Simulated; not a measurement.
```
The energy per atom of Mg3As2 (Ia-3)
1.0
    -6.17587    6.17587    6.17587
     6.17587   -6.17587    6.17587
     6.17587    6.17587   -6.17587
Mg As
24 16
Direct
  0.49314 0.75932 0.02491
  0.26560 0.74068 0.23383
  0.00686 0.03177 0.26617
  0.46823 0.47509 0.23440
  0.47509 0.23440 0.46823
  0.02491 0.49314 0.75932
  0.74068 0.23383 0.26560
  0.26617 0.00686 0.03177
  0.75932 0.02491 0.49314
  0.23383 0.26560 0.74068
  0.03177 0.26617 0.00686
  0.23440 0.46823 0.47509
  0.50686 0.24068 0.97509
  0.73440 0.25932 0.76617
  0.99314 0.96823 0.73383
  0.53177 0.52491 0.76560
  0.76560 0.53177 0.52491
  0.96823 0.73383 0.99314
  0.76617 0.73440 0.25932
  0.24068 0.97509 0.50686
  0.73383 0.99314 0.96823
  0.25932 0.76617 0.73440
  0.97509 0.50686 0.24068
  0.52491 0.76560 0.53177
  0.72710 0.47710 0.25000
  0.75000 0.77290 0.02290
  0.02290 0.75000 0.77290
  0.25000 0.72710 0.47710
  0.47710 0.25000 0.72710
  0.77290 0.02290 0.75000
  0.27290 0.52290 0.75000
  0.25000 0.22710 0.97710
  0.97710 0.25000 0.22710
  0.75000 0.27290 0.52290
  0.52290 0.75000 0.27290
  0.22710 0.97710 0.25000
  0.50000 0.00000 0.00000
  0.00000 0.00000 0.50000
  0.00000 0.50000 0.00000
  0.50000 0.50000 0.50000
# method: plane-wave PAW DFT, PBEsol; relaxation of a reference phase for chemical potentials; PAW set soft_1
# program: unnamed code
# settings: cutoff 420 eV, 3×3×3 k-mesh, smearing width 0.01 eV, PAW set soft 1
# cost: 1 run, 1.8 min in all on 4 threads of Arm Neoverse V1, shared host (the runs of this entry)
# formation energy from Mg (hcp) and As (grey arsenic (A7)): -0.605 eV/atom
# volume per atom, start and end: 23.62 and 23.56 Å³
# cell vectors at the end, lengths: 10.697, 10.697, 10.697 Å
```

[Logs are printed without paths, hosts, clocks, repeated set-up lines and the standing remarks that a program may print on its own settings, such as how far it seeks lower states.]

[Hosts, paths, dates, database ids (printed as entryN), source tags and the programs' standing remarks are cut or masked in the printed files.]
